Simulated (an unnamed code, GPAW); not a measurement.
**Energy-loss spectra of SnPbSe2 (model structure) at finite momentum**

What would EELS show for SnPbSe2 (model structure) at finite q? The cell was made here by substitution or stacking, whether or not such a phase is known. The cell is first relaxed with the unnamed code.

Method: DFT, revPBE, plane-wave PAW (GPAW data sets), scalar-relativistic, RPA, finite momentum transfer, in GPAW 26.7.0.

Report form: the programs' logs are mostly left out.

**1. Starting point**

The cell holds 4 atoms: 1 Pb, 1 Sn and 2 Se. Cell: a = 4.896 Å, b = 4.145 Å, c = 29.892 Å, α = 90.0°, β = 90.0°, γ = 90.0°. All Ge replaced by Pb in a single layer of SnGeSe2. Vacuum lies along c. The height across the vacuum is the one that the program set for its solve, not the one typed.

**2. Relaxation**

Spectra hang on bond lengths, so the cell is first brought to its minimum.

This step: DFT, revPBE, plane-wave PAW, default files, scalar-relativistic, relaxation (unnamed code).

The input, input.yaml:

```yaml
crystal:
  lattice:
    - [4.89636634, 0.0, 0.0]
    - [0.0, 4.14531651, 0.0]
    - [0.0, 0.0, 18.90971978]
  atoms:
    - { symbol: Pb, position: [0.48898564, 0.5, 0.58054502] }
    - { symbol: Sn, position: [0.0, 0.0, 0.41945498] }
    - { symbol: Se, position: [0.13241914, 0.0, 0.57037869] }
    - { symbol: Se, position: [0.6019789, 0.5, 0.44323649] }
  periodic: [true, true, false]
kpoints:
  mp_grid: { grid: [5, 6, 1] }
scf:
  occupations: { method: fermi_dirac, width: 0.05 }
hamiltonian:
  xc: revpbe
output:
  forces: true
  stress: true
relax:
  f_tol: 0.02
  max_steps: 50
  cell: {}
```

Launch:

```bash
dft run input.yaml --threads 1 --pin off --max-ram 4096MiB --backend cpu --events-out ev --progress --plain --runs-dir out
```

The job ended after 3.7 min (1 thread of Arm Neoverse V1, shared host; peak memory 0.72 GiB).

With the open boundary the program solves in a cell lengthened to 29.9 Å along the normal; volumes below are of that cell.

Relaxation path:

```tsv
step	energy less that of the first step (eV)	largest force component (eV/Å)	volume (Å³)
1	0.0000	1.5461	606.72
2	-0.3230	0.6344	611.44
3	-0.3904	0.1488	615.81
4	-0.4050	0.0831	617.00
5	-0.4119	0.0939	615.98
6	-0.4293	0.1190	607.22
7	-0.4381	0.0880	593.76
8	-0.4391	0.0363	593.78
9	-0.4399	0.0171	592.48
10*	-0.4398	0.0172	592.48
```

Relaxation steps marked * repeat the geometry before them on a plane-wave basis chosen anew for their cell, so energy and pressure can jump there.

Forces are held to the 2 operations that the run works with; a distortion that breaks them can't arise in this run.

```tsv
cell as run	before	after	change
a (Å)	4.896	4.524	-7.6 %
b (Å)	4.145	4.381	+5.7 %
```

The atoms that moved most (Å, along periodic axes as changes of fractional coordinates times the final cell, across vacuum about the mean position):

```tsv
atom	dx	dy	dz	length
Se3	-0.255	0.000	0.107	0.277
Se4	-0.037	0.000	-0.264	0.267
Sn2	0.080	0.000	0.214	0.228
Pb1	0.212	0.000	-0.057	0.219
```

The relaxed structure:

```xyz
4
Lattice="4.5241 0.0000 0.0000 0.0000 4.3811 0.0000 0.0000 0.0000 29.8923" Properties=species:S:1:pos:R:3
Pb    2.4239    2.1905   10.9214
Sn    0.0802    0.0000    8.1455
Se    0.3441    0.0000   10.8928
Se    2.6866    2.1905    8.1172
```

The relaxation ends with a largest force component of 0.017 eV/Å.

**3. Ground state**

First the ground state: is it a metal or has it a gap?

This step: DFT, revPBE, plane-wave PAW (GPAW data sets), scalar-relativistic, ground state (GPAW 26.7.0).

The cell differs from the one that the last finished run ended in (c 29.892 → 18.910 Å).

The input, gs.py:

```python
from ase import Atoms
from ase.dft.bandgap import bandgap
from gpaw import GPAW, PW, FermiDirac

atoms = Atoms(['Pb', 'Sn', 'Se', 'Se'],
              cell=[[4.524104566400, 0.000000000000, 0.000000000000],
                    [0.000000000000, 4.381055326100, 0.000000000000],
                    [0.000000000000, 0.000000000000, 18.909719780000]],
              scaled_positions=[[0.535768305500, 0.500000000000, 0.574146574200],
                                [0.017717898100, 0.000000000000, 0.427345146300],
                                [0.076054104100, 0.000000000000, 0.572631492200],
                                [0.593843372400, 0.500000000000, 0.425853425800]],
              pbc=[True, True, False])
atoms.calc = GPAW(mode=PW(400), xc='revPBE', kpts={'size': (5, 5, 1), 'gamma': True},
                  occupations=FermiDirac(0.05), maxiter=150, txt='gs.txt')
print('energy (eV)', atoms.get_potential_energy())
print('Fermi level (eV)', atoms.calc.get_fermi_level())
print('valence electrons', atoms.calc.get_number_of_electrons())
print('gap (eV)', bandgap(atoms.calc, output=None)[0])
print('direct gap (eV)', bandgap(atoms.calc, direct=True, output=None)[0])
atoms.calc.write('gs.gpw')
```

Launch:

```bash
OMP_NUM_THREADS=1 python gs.py
```

This step gave:

- energy: -15.35 eV
- Fermi energy: -0.7660 eV
- gap on the k-mesh: 1.237 eV
- direct gap on the mesh: 1.263 eV
- electrons: 40

There is a gap, 1.24 eV on this mesh (points off the mesh can give less).

**4. Bands for the response**

At the fixed density, many empty bands are solved on the mesh of the response, since the spectrum sums over them.

This step: DFT, revPBE, plane-wave PAW (GPAW data sets), scalar-relativistic, bands at fixed density (GPAW 26.7.0).

The input, nscf.py:

```python
from ase.dft.bandgap import bandgap
from gpaw import GPAW, FermiDirac

calc = GPAW('gs.gpw').fixed_density(kpts={'size': (14, 15, 1), 'gamma': True}, nbands=82, convergence={'bands': 76},
                                    occupations=FermiDirac(0.001), txt='nscf.txt')
print('gap (eV)', bandgap(calc, output=None)[0])
print('direct gap (eV)', bandgap(calc, direct=True, output=None)[0])
print('top band over the Fermi level (eV)', min(calc.get_eigenvalues(kpt=k)[75] for k in range(len(calc.get_ibz_k_points()))) - calc.get_fermi_level())
calc.write('full.gpw', mode='all')
```

Launch:

```bash
OMP_NUM_THREADS=1 python nscf.py
```

Read-outs, printed or worked out from the files:

* gap on the k-mesh: 1.213 eV
* direct gap on the mesh: 1.213 eV

**5. Loss at finite momentum**

At finite momentum transfer the loss function −Im 1/ε shows plasmons and single-particle transitions.

This step: DFT, revPBE, plane-wave PAW (GPAW data sets), scalar-relativistic, RPA, finite momentum transfer (GPAW 26.7.0).

The input, eels.py:

```python
import numpy as np
from gpaw.response.df import DielectricFunction

df = DielectricFunction('full.gpw', frequencies={'type': 'nonlinear', 'domega0': 0.03, 'omega2': 8},
                        ecut=80,
                        eta=0.1,
                        nbands=76,
                        truncation='2D',
                        txt='df.txt')
for i, q_c in enumerate([[0.0000000000, 0.0666666667, 0.0000000000], [0.0000000000, 0.1333333333, 0.0000000000], [0.0000000000, 0.2000000000, 0.0000000000], [0.0000000000, 0.3333333333, 0.0000000000], [0.0000000000, 0.5333333333, 0.0000000000]]):
    df.get_eels_spectrum(xc='RPA', q_c=np.array(q_c), filename=f'eels_{i}.csv')
```

Launch:

```bash
OMP_NUM_THREADS=1 python eels.py
```

This step gave:

- centre of weight of the strongest loss peak in the window: 6.518 eV

The loss function −Im 1/ε(q,E) has structure finer than the step of the table below, so its rows give means over 0.5 eV, whole bins alone (the curve runs from 0 to 15.8 eV). Peaks (eV: height): q = 0.10 Å⁻¹ 5.61: 1.77, 8.89: 1.27; q = 0.19 Å⁻¹ 6.39: 0.921, 7.61: 0.972, 9.28: 0.955; q = 0.29 Å⁻¹ 6.49: 0.577, 7.73: 0.743, 11.40: 0.742, 13.08: 0.777.

The momentum lies along (0.00, 1.00, 0.00); shown as far as the bands summed reach, 16 eV; for a sheet the height is as the program scales it. Loss function −Im 1/ε(q,E) against energy loss; means over each step:

```tsv
energy loss (eV)	q = 0.10 Å⁻¹	q = 0.19 Å⁻¹	q = 0.29 Å⁻¹
0.5	0.00431	0.00161	9.2e-4
1.0	0.0123	0.00388	0.00208
1.5	0.0533	0.0134	0.00515
2.0	0.105	0.0351	0.0175
2.5	0.183	0.0628	0.0327
3.0	0.272	0.0810	0.0478
3.5	0.378	0.121	0.0576
4.0	0.657	0.184	0.0899
4.5	1.00	0.266	0.134
5.0	1.38	0.391	0.183
5.5	1.68	0.562	0.267
6.0	1.59	0.764	0.391
6.5	1.41	0.862	0.555
7.0	1.21	0.763	0.482
7.5	1.10	0.870	0.592
8.0	1.05	0.830	0.659
8.5	1.14	0.747	0.583
9.0	1.18	0.881	0.603
9.5	0.991	0.903	0.611
10.0	0.862	0.906	0.660
10.5	0.747	0.842	0.692
11.0	0.705	0.824	0.712
11.5	0.657	0.786	0.719
12.0	0.557	0.710	0.683
12.5	0.585	0.723	0.696
13.0	0.540	0.732	0.761
13.5	0.412	0.602	0.719
14.0	0.323	0.525	0.665
14.5	0.254	0.403	0.548
15.0	0.214	0.321	0.441
15.5	0.182	0.262	0.353
```

**6. What came out**

- centre of weight of the strongest loss peak in the window (loss at finite momentum, q = 0.10 per Å): 6.52 eV

At q = 0.10 Å⁻¹ the loss function has distinct maxima near 5.6 eV and 8.9 eV. Heights and fine structure depend on the k-mesh and the broadening typed. Spin-orbit coupling is left out although heavy atoms are present. The window ends at 16 eV, and stronger loss can lie above it. Excitons are missing, and the revPBE gap sets the onset of loss too low as a rule.

[Machine, clock and banner lines and Python warnings are left out of the logs.]

[Logs are printed without paths, hosts, clocks, repeated set-up lines and the standing remarks that a program may print on its own settings, such as how far it seeks lower states.]

[Hosts, paths, dates, database ids (printed as entryN), source tags and the programs' standing remarks are cut or masked in the printed files.]
